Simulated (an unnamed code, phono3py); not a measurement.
# SrCl2 (Fm-3m): thermal conductivity with phono3py, part 4 of 6

Wanted: the sensitivity of κ of SrCl2 to the choices of the transport step.

Experimental results on record:
- thermal conductivity 2.3 W/m/K near room temperature (given in “Predicting the lattice thermal conductivity of solids by solving the Boltzmann transport equation: AFLOW - AAPL an automated, accurate and efficient framework”, 2017, arXiv:1611.05481)

phono3py 4.10.0; DFT RPBE, scalar-relativistic, plane waves, PAW; phono3py on the unnamed code's force constants.

So far, κ at 300 K (W/m/K): step 2 (relaxation-time solution) 0.958; step 12 (q-mesh of the transport sums 29×29×29) 1.02; step 14 (boundary mean free path 0.3 micrometre) 0.928; step 15 (boundary mean free path 1 micrometre) 0.948; step 16 (q-mesh of the transport sums 11×11×11, solver LBTE) 0.916.

## 17. Adding coherences, third order supercell 2×2×2, supercell 4×4×4

Close branches can carry heat by tunnelling between them, which the particle picture leaves out; this version of phono3py is known to put the term a few per cent high.

Input file phono3py.yaml:

```yaml
phono3py:
  version: "4.10.0"
  frequency_unit_conversion_factor: 15.633302
  symmetry_tolerance: 1.00000e-05

physical_unit:
  atomic_mass: "AMU"
  length: "angstrom"

space_group:
  type: "Fm-3m"
  number: 225
  Hall_symbol: "-F 4 2 3"

primitive_matrix:
- [  1.000000000000000,  0.000000000000000,  0.000000000000000 ]
- [  0.000000000000000,  1.000000000000000,  0.000000000000000 ]
- [  0.000000000000000,  0.000000000000000,  1.000000000000000 ]

supercell_matrix:
- [   2,   0,   0 ]
- [   0,   2,   0 ]
- [   0,   0,   2 ]

# [primitive_cell block left out]
unit_cell:
  lattice:
  - [     0.000000000000000,     3.590749245100000,     3.590749245100000 ] # a
  - [     3.590749245100000,     0.000000000000000,     3.590749245100000 ] # b
  - [     3.590749245100000,     3.590749245100000,     0.000000000000000 ] # c
  points:
  - symbol: Sr # 1
    coordinates: [  0.000000000000000,  0.000000000000000,  0.000000000000000 ]
    mass: 87.620000
    reduced_to: 1
  - symbol: Cl # 2
    coordinates: [  0.250000000000000,  0.250000000000000,  0.250000000000000 ]
    mass: 35.450000
    reduced_to: 2
  - symbol: Cl # 3
    coordinates: [  0.750000000000000,  0.750000000000000,  0.750000000000000 ]
    mass: 35.450000
    reduced_to: 3

# [supercell block left out]
phonon_supercell_matrix:
- [   4,   0,   0 ]
- [   0,   4,   0 ]
- [   0,   0,   4 ]

# [phonon_primitive_cell block left out]
# [phonon_supercell block left out]
nac:
  born_effective_charge:
  - # 1 (Sr)
    - [  2.511765244403419,  0.000000000000000,  0.000000000000000 ]
    - [  0.000000000000000,  2.511765244403419,  0.000000000000000 ]
    - [  0.000000000000000,  0.000000000000000,  2.511765244403419 ]
  - # 2 (Cl)
    - [ -1.255882622201709,  0.000000000000000,  0.000000000000000 ]
    - [  0.000000000000000, -1.255882622201710,  0.000000000000000 ]
    - [  0.000000000000000,  0.000000000000000, -1.255882622201710 ]
  - # 3 (Cl)
    - [ -1.255882622201709,  0.000000000000000,  0.000000000000000 ]
    - [  0.000000000000000, -1.255882622201710,  0.000000000000000 ]
    - [  0.000000000000000,  0.000000000000000, -1.255882622201710 ]
  dielectric_constant:
    - [  2.743242495933130,  0.000000000000000,  0.000000000000000 ]
    - [  0.000000000000000,  2.743242495933130,  0.000000000000000 ]
    - [  0.000000000000000,  0.000000000000000,  2.743242495933130 ]
  unit_conversion_factor: 14.399645
```

Command:

```sh
> phono3py phono3py.yaml --mesh 15 15 15 --br --isotope --tt smm19 --ts 50 100 150 200 300 400 500 600 800
```

Output:

```text
[banner, memory and clock lines left out]
Rust backend (phonors) using rayon (4 threads).
Running in phono3py.load mode.
Spglib version 2.8.0
----------------------------- General settings -----------------------------
Run mode: conductivity-RTA
HDF5 data compression filter: gzip
Crystal structure was read from "phono3py.yaml".
Supercell (dim): [2 2 2]
Phonon supercell (dim-fc2): [4 4 4]
Primitive matrix:
  [1. 0. 0.]
  [0. 1. 0.]
  [0. 0. 1.]
Spacegroup: Fm-3m (225)
Use -v option to watch primitive cell, unit cell, and supercell structures.
NAC parameters were read from "phono3py.yaml".
fc3 was read from "fc3.hdf5".
fc2 was read from "fc2.hdf5".
----------------------------- Force constants ------------------------------
Max drift of fc3: -0.00000000 (xzx) -0.00000000 (xzx) -0.00000000 (xxz)
Max drift of fc2: -0.00000000 (zz) -0.00000000 (zz)
--------------------------- Calculation settings ---------------------------
Non-analytical term correction (NAC): True
NAC unit conversion factor:  14.39964
BZ integration: Tetrahedron-method
Temperature:  50.0  100.0  150.0  200.0  300.0 ... 800.0
Cutoff frequency: 0.01
Mesh sampling: [ 15 15 15 ]
Generating grid system ... [ 15 15 15 ]
fc3-r2q-transformation over three atoms: True
Optional transport type: SMM19
--------------------------- Phonon calculations ----------------------------
  PRB 50, 13035(R) (1994), PRB 55, 10355 (1997)
  G-cutoff distance: 0.92, Number of G-points: 307, Lambda: 0.16
Running harmonic phonon calculations...
-------------------- Lattice thermal conductivity (RTA) --------------------
Running heat capacity calculations...
Running velocity calculations...
Running isotope scattering calculations with tetrahedron method...
======================= Grid point 0 (1/120) =======================
q-point: ( 0.00  0.00  0.00)
Boundary mean free path (millimeter): 1000.000
Mass variance parameters: 6.10e-05 5.83e-04 5.83e-04
Number of triplets: 120
Frequency     group velocity (x, y, z)     |gv|
  -0.000   (   0.000    0.000    0.000)    0.000
  -0.000   (   0.000    0.000    0.000)    0.000
  -0.000   (   0.000    0.000    0.000)    0.000
   3.209   (   0.000    0.000    0.000)    0.000
   3.209   (   0.000    0.000    0.000)    0.000
   3.209   (   0.000    0.000    0.000)    0.000
   4.769   (   0.000    0.000    0.000)    0.000
   4.769   (   0.000    0.000    0.000)    0.000
   4.769   (   0.000    0.000    0.000)    0.000
======================= Grid point 1 (2/120) =======================
q-point: ( 0.07  0.00  0.00)
Boundary mean free path (millimeter): 1000.000
Mass variance parameters: 6.10e-05 5.83e-04 5.83e-04
Number of triplets: 344
Frequency     group velocity (x, y, z)     |gv|
   0.389   ( -13.795   13.795   13.795)   23.894
   0.389   ( -13.795   13.795   13.795)   23.894
   0.583   ( -20.707   20.707   20.707)   35.865
   3.219   (  -0.677    0.677    0.677)    1.172
   3.219   (  -0.677    0.677    0.677)    1.172
   4.754   (   1.119   -1.119   -1.119)    1.938
   4.754   (   1.119   -1.119   -1.119)    1.938
[...]
[117 grid points left out]
======================= Grid point 802 (120/120) =======================
q-point: (-0.27  0.47  0.20)
Boundary mean free path (millimeter): 1000.000
Mass variance parameters: 6.10e-05 5.83e-04 5.83e-04
Number of triplets: 904
Frequency     group velocity (x, y, z)     |gv|
[...]
1.920   ( -12.710   -7.222    0.000)   14.619
   2.027   (   2.004    0.346   -0.000)    2.034
   2.977   (  -0.742   21.497   -0.000)   21.510
   3.166   (   1.474  -19.849    0.000)   19.904
   3.831   (   0.667   26.884   -0.000)   26.893
   4.090   (  -2.201  -25.459    0.000)   25.554
   5.208   (   2.230    2.267   -0.000)    3.180
   5.548   (   1.183   -1.843    0.000)    2.190
=================== End of collection of collisions ===================
----------- Thermal conductivity (W/m-k) with tetrahedron method -----------
#          T(K)        xx         yy         zz         yz         xz         xy
K_intra    50.0       6.434      6.434      6.434     -0.000     -0.000      0.000
K_intra   100.0       2.909      2.909      2.909     -0.000     -0.000      0.000
K_intra   150.0       1.921      1.921      1.921     -0.000     -0.000      0.000
K_intra   200.0       1.438      1.438      1.438     -0.000     -0.000      0.000
K_intra   300.0       0.958      0.958      0.958     -0.000     -0.000      0.000
K_intra   400.0       0.719      0.719      0.719     -0.000     -0.000      0.000
K_intra   500.0       0.575      0.575      0.575     -0.000     -0.000      0.000
K_intra   600.0       0.479      0.479      0.479     -0.000     -0.000      0.000
K_intra   800.0       0.360      0.360      0.360     -0.000     -0.000      0.000

K_inter    50.0       0.214      0.214      0.214     -0.000      0.000      0.000
K_inter   100.0       0.212      0.212      0.212     -0.000      0.000      0.000
K_inter   150.0       0.227      0.227      0.227     -0.000      0.000      0.000
K_inter   200.0       0.234      0.234      0.234     -0.000      0.000      0.000
K_inter   300.0       0.240      0.240      0.240     -0.000      0.000      0.000
K_inter   400.0       0.240      0.240      0.240     -0.000     -0.000      0.000
K_inter   500.0       0.239      0.239      0.239     -0.000     -0.000      0.000
K_inter   600.0       0.236      0.236      0.236     -0.000     -0.000      0.000
K_inter   800.0       0.229      0.229      0.229     -0.000     -0.000      0.000

K_TOT      50.0       6.648      6.648      6.648     -0.000     -0.000      0.000
K_TOT     100.0       3.122      3.122      3.122     -0.000     -0.000      0.000
K_TOT     150.0       2.147      2.147      2.147     -0.000     -0.000      0.000
K_TOT     200.0       1.672      1.672      1.672     -0.000     -0.000      0.000
K_TOT     300.0       1.198      1.198      1.198     -0.000     -0.000      0.000
K_TOT     400.0       0.959      0.959      0.959     -0.000     -0.000      0.000
K_TOT     500.0       0.814      0.814      0.814     -0.000     -0.000      0.000
K_TOT     600.0       0.715      0.715      0.715     -0.000     -0.000      0.000
K_TOT     800.0       0.589      0.589      0.589     -0.000     -0.000      0.000

Thermal conductivity related properties were written into
"kappa-m151515.hdf5".
Summary of calculation was written in "phono3py.yaml".
```

It took 11 s on 4 threads of Arm Neoverse V1, shared host; peak memory 0.26 GiB; 39 s of CPU time.

Read from the output:

```yaml
kappa_at_300_k: 1.198 W/m/K
kappa_xx_yy_zz_at_300_k: 1.198, 1.198, 1.198 W/m/K
```

W/m/K. Kappa, by row:

```
T (K)      xx      yy      zz  yz  xz  xy  intra mean  inter mean
   50   6.648   6.648   6.648   0   0   0       6.434      0.2139
  100   3.122   3.122   3.122   0   0   0       2.909      0.2124
  150   2.147   2.147   2.147   0   0   0       1.921      0.2267
  200   1.672   1.672   1.672   0   0   0       1.438      0.2342
  300   1.198   1.198   1.198   0   0   0      0.9583      0.2399
  400  0.9593  0.9593  0.9593   0   0   0      0.7189      0.2404
  500   0.814   0.814   0.814   0   0   0      0.5752      0.2387
  600  0.7155  0.7155  0.7155   0   0   0      0.4795       0.236
  800  0.5888  0.5888  0.5888   0   0   0      0.3597      0.2291
```

κ at 300 K goes from 0.958 in the base run to 1.20 W/(m K).

## 18. Gaussian smearing, third order supercell 2×2×2, supercell 4×4×4

A Gaussian replaces the tetrahedron method for energy conservation; its width must match the mesh.

phono3py.yaml is that of step 17.

Command:

```sh
> phono3py phono3py.yaml --mesh 15 15 15 --br --isotope --sigma 0.05 --ts 100 300 600
```

Output:

```text
[banner, memory and clock lines left out]
Rust backend (phonors) using rayon (4 threads).
Running in phono3py.load mode.
Spglib version 2.8.0
----------------------------- General settings -----------------------------
Run mode: conductivity-RTA
HDF5 data compression filter: gzip
Crystal structure was read from "phono3py.yaml".
Supercell (dim): [2 2 2]
Phonon supercell (dim-fc2): [4 4 4]
Primitive matrix:
  [1. 0. 0.]
  [0. 1. 0.]
  [0. 0. 1.]
Spacegroup: Fm-3m (225)
Use -v option to watch primitive cell, unit cell, and supercell structures.
NAC parameters were read from "phono3py.yaml".
fc3 was read from "fc3.hdf5".
fc2 was read from "fc2.hdf5".
----------------------------- Force constants ------------------------------
Max drift of fc3: -0.00000000 (xzx) -0.00000000 (xzx) -0.00000000 (xxz)
Max drift of fc2: -0.00000000 (zz) -0.00000000 (zz)
--------------------------- Calculation settings ---------------------------
Non-analytical term correction (NAC): True
NAC unit conversion factor:  14.39964
BZ integration: Smearing=0.05
Temperature:  100.0  300.0  600.0
Cutoff frequency: 0.01
Mesh sampling: [ 15 15 15 ]
Generating grid system ... [ 15 15 15 ]
fc3-r2q-transformation over three atoms: True
--------------------------- Phonon calculations ----------------------------
  PRB 50, 13035(R) (1994), PRB 55, 10355 (1997)
  G-cutoff distance: 0.92, Number of G-points: 307, Lambda: 0.16
Running harmonic phonon calculations...
-------------------- Lattice thermal conductivity (RTA) --------------------
Running heat capacity calculations...
Running velocity calculations...
Running isotope scattering calculations sigma=0.05...
======================= Grid point 0 (1/120) =======================
q-point: ( 0.00  0.00  0.00)
Boundary mean free path (millimeter): 1000.000
Mass variance parameters: 6.10e-05 5.83e-04 5.83e-04
Number of triplets: 120
Frequency     group velocity (x, y, z)     |gv|
  -0.000   (   0.000    0.000    0.000)    0.000
  -0.000   (   0.000    0.000    0.000)    0.000
  -0.000   (   0.000    0.000    0.000)    0.000
   3.209   (   0.000    0.000    0.000)    0.000
   3.209   (   0.000    0.000    0.000)    0.000
   3.209   (   0.000    0.000    0.000)    0.000
   4.769   (   0.000    0.000    0.000)    0.000
   4.769   (   0.000    0.000    0.000)    0.000
   4.769   (   0.000    0.000    0.000)    0.000
======================= Grid point 1 (2/120) =======================
q-point: ( 0.07  0.00  0.00)
Boundary mean free path (millimeter): 1000.000
Mass variance parameters: 6.10e-05 5.83e-04 5.83e-04
Number of triplets: 344
Frequency     group velocity (x, y, z)     |gv|
   0.389   ( -13.795   13.795   13.795)   23.894
   0.389   ( -13.795   13.795   13.795)   23.894
   0.583   ( -20.707   20.707   20.707)   35.865
   3.219   (  -0.677    0.677    0.677)    1.172
   3.219   (  -0.677    0.677    0.677)    1.172
   4.754   (   1.119   -1.119   -1.119)    1.938
   4.754   (   1.119   -1.119   -1.119)    1.938
[...]
[117 grid points left out]
======================= Grid point 802 (120/120) =======================
q-point: (-0.27  0.47  0.20)
Boundary mean free path (millimeter): 1000.000
Mass variance parameters: 6.10e-05 5.83e-04 5.83e-04
Number of triplets: 904
Frequency     group velocity (x, y, z)     |gv|
[...]
1.920   ( -12.710   -7.222    0.000)   14.619
   2.027   (   2.004    0.346   -0.000)    2.034
   2.977   (  -0.742   21.497   -0.000)   21.510
   3.166   (   1.474  -19.849    0.000)   19.904
   3.831   (   0.667   26.884   -0.000)   26.893
   4.090   (  -2.201  -25.459    0.000)   25.554
   5.208   (   2.230    2.267   -0.000)    3.180
   5.548   (   1.183   -1.843    0.000)    2.190
=================== End of collection of collisions ===================
----------- Thermal conductivity (W/m-k) for sigma=0.05 -----------
#  T(K)        xx         yy         zz         yz         xz         xy
  100.0       2.895      2.895      2.895     -0.000     -0.000      0.000
  300.0       0.955      0.955      0.955     -0.000     -0.000      0.000
  600.0       0.478      0.478      0.478     -0.000     -0.000      0.000

Thermal conductivity related properties and sigma 0.05
were written into "kappa-m151515-s0.05.hdf5".
Summary of calculation was written in "phono3py.yaml".
```

Elapsed: 7.2 s, on 4 threads; peak memory 0.26 GiB.

Read from the output:

* κ at 300 K: 0.9554 W/m/K
* κ xx, yy, zz at 300 K: 0.9554, 0.9554, 0.9554 W/m/K

W/m/K. Kappa, by row:

```
T (K)      xx      yy      zz  yz  xz  xy
  100   2.895   2.895   2.895   0   0   0
  300  0.9554  0.9554  0.9554   0   0   0
  600  0.4781  0.4781  0.4781   0   0   0
```

κ at 300 K goes from 0.958 in the base run to 0.955 W/(m K).

## 19. Gaussian smearing, third order supercell 2×2×2, supercell 4×4×4 (run 2)

A Gaussian replaces the tetrahedron method for energy conservation; its width must match the mesh.

phono3py.yaml is that of step 18.

Command:

```sh
> phono3py phono3py.yaml --mesh 15 15 15 --br --isotope --sigma 0.2 --ts 100 300 600
```

Output:

```text
[banner, memory and clock lines left out]
Rust backend (phonors) using rayon (4 threads).
Running in phono3py.load mode.
Spglib version 2.8.0
----------------------------- General settings -----------------------------
Run mode: conductivity-RTA
HDF5 data compression filter: gzip
Crystal structure was read from "phono3py.yaml".
Supercell (dim): [2 2 2]
Phonon supercell (dim-fc2): [4 4 4]
Primitive matrix:
  [1. 0. 0.]
  [0. 1. 0.]
  [0. 0. 1.]
Spacegroup: Fm-3m (225)
Use -v option to watch primitive cell, unit cell, and supercell structures.
[...]
5.208   (   2.230    2.267   -0.000)    3.180
   5.548   (   1.183   -1.843    0.000)    2.190
=================== End of collection of collisions ===================
----------- Thermal conductivity (W/m-k) for sigma=0.2 -----------
#  T(K)        xx         yy         zz         yz         xz         xy
  100.0       2.863      2.863      2.863     -0.000     -0.000      0.000
  300.0       0.944      0.944      0.944     -0.000     -0.000      0.000
  600.0       0.472      0.472      0.472     -0.000     -0.000      0.000

Thermal conductivity related properties and sigma 0.2
were written into "kappa-m151515-s0.2.hdf5".
Summary of calculation was written in "phono3py.yaml".
```

Wall time 7 s (4 threads); peak memory 0.26 GiB.

This step gave:

| Property | Result |
| --- | --- |
| κ at 300 K | 0.9443 W/m/K |
| κ xx, yy, zz at 300 K | 0.9443, 0.9443, 0.9443 W/m/K |

κ at 300 K goes from 0.958 in the base run to 0.944 W/(m K).

## 20. Two-phonon phase space, third order supercell 2×2×2, supercell 4×4×4

The two-phonon density of states counts the channels open to a mode, without matrix elements.

phono3py.yaml is that of step 19.

Command:

```sh
> phono3py phono3py.yaml --mesh 17 17 17 --jdos --gp 0 --num-freq-points 80
```

Output:

```text
[banner, memory and clock lines left out]
Rust backend (phonors) using rayon (4 threads).
Running in phono3py.load mode.
Spglib version 2.8.0
----------------------------- General settings -----------------------------
Run mode: jdos
HDF5 data compression filter: gzip
Crystal structure was read from "phono3py.yaml".
Supercell (dim): [2 2 2]
Phonon supercell (dim-fc2): [4 4 4]
Primitive matrix:
  [1. 0. 0.]
  [0. 1. 0.]
  [0. 0. 1.]
Spacegroup: Fm-3m (225)
Use -v option to watch primitive cell, unit cell, and supercell structures.
NAC parameters were read from "phono3py.yaml".
fc3 was read from "fc3.hdf5".
fc2 was read from "fc2.hdf5".
----------------------------- Force constants ------------------------------
Max drift of fc3: -0.00000000 (xzx) -0.00000000 (xzx) -0.00000000 (xxz)
Max drift of fc2: -0.00000000 (zz) -0.00000000 (zz)
--------------------------- Calculation settings ---------------------------
Non-analytical term correction (NAC): True
NAC unit conversion factor:  14.39964
BZ integration: Tetrahedron-method
Cutoff frequency: 0.01
Number of frequency sampling points: 80
Mesh sampling: [ 17 17 17 ]
Generating grid system ... [ 17 17 17 ]
  PRB 50, 13035(R) (1994), PRB 55, 10355 (1997)
  G-cutoff distance: 0.92, Number of G-points: 307, Lambda: 0.16
--------------------------------- Joint DOS ---------------------------------
Running harmonic phonon calculations...
======================= Grid point 0 (1/1) =======================
q-point: ( 0.00  0.00  0.00)
Number of triplets: 165
Frequency
  -0.000
  -0.000
  -0.000
   3.209
   3.209
   3.209
   4.769
   4.769
   4.769
Tetrahedron method is used.
Calculations at 80 frequency points are divided into 8 batches.
1/8: [ 1  2  3  4  5  6  7  8  9 10]
2/8: [11 12 13 14 15 16 17 18 19 20]
3/8: [21 22 23 24 25 26 27 28 29 30]
4/8: [31 32 33 34 35 36 37 38 39 40]
5/8: [41 42 43 44 45 46 47 48 49 50]
6/8: [51 52 53 54 55 56 57 58 59 60]
7/8: [61 62 63 64 65 66 67 68 69 70]
8/8: [71 72 73 74 75 76 77 78 79 80]
JDOS is written into "jdos-m171717-g0.dat".
```

It took 1.3 s on 4 threads; peak memory 0.26 GiB.

Joint density of states at Gamma against frequency; read off at these points:

```
frequency (THz)  absorption class (1/THz)  decay class (1/THz)
           0.00                         0                    0
           0.47                      24.9               0.0137
           0.79                      23.3               0.0592
           0.94                      31.5                0.105
           1.26                      27.9                0.171
           1.73                      18.5                0.327
           1.89                      22.7                0.392
           2.20                      19.4                0.545
           2.52                      12.6                0.799
           2.99                      12.4                 1.36
           3.15                      14.7                 1.71
           3.46                      8.13                 3.81
           3.93                      3.93                 6.54
           4.25                      2.08                 8.20
           4.72                     0.709                 11.5
           5.19                     0.359                 11.7
           5.50                     0.201                 13.1
           5.98                         0                 14.2
           6.45                         0                 16.0
           6.92                         0                 15.8
           7.23                         0                 18.6
           7.71                         0                 15.6
           8.18                         0                 12.1
           8.49                         0                 9.82
           8.96                         0                 6.18
           9.44                         0                 6.25
           9.91                         0                 4.63
          10.22                         0                 3.29
          10.69                         0                 6.07
          11.17                         0                0.898
          11.64                         0                0.358
          11.95                         0                0.189
          12.42                         0                    0
```

The most distinct maxima of the joint density of states at Gamma (absorption class) lie at 0.94 and 1.89 THz, the highest at 0.94 THz.

[end of part 4 of 6]

[Long decimals in the printed logs are rounded to 6 places.]

[Logs are printed without paths, hosts, clocks, repeated set-up lines and the standing remarks that a program may print on its own settings, such as how far it seeks lower states.]

[Hosts, paths, dates, database ids (printed as entryN), source tags and the programs' standing remarks are cut or masked in the printed files.]

[Where the starting crystal was built by hand or by swapping elements, it need not be the compound's stable phase.]

[A step with changed settings may run another functional than the one named; its input shows which.]

[Pressures of single members of a volume series are the stress at the run's cutoff; with an incomplete basis they can lie off −dE/dV of the same runs, and they are not shown converged.]
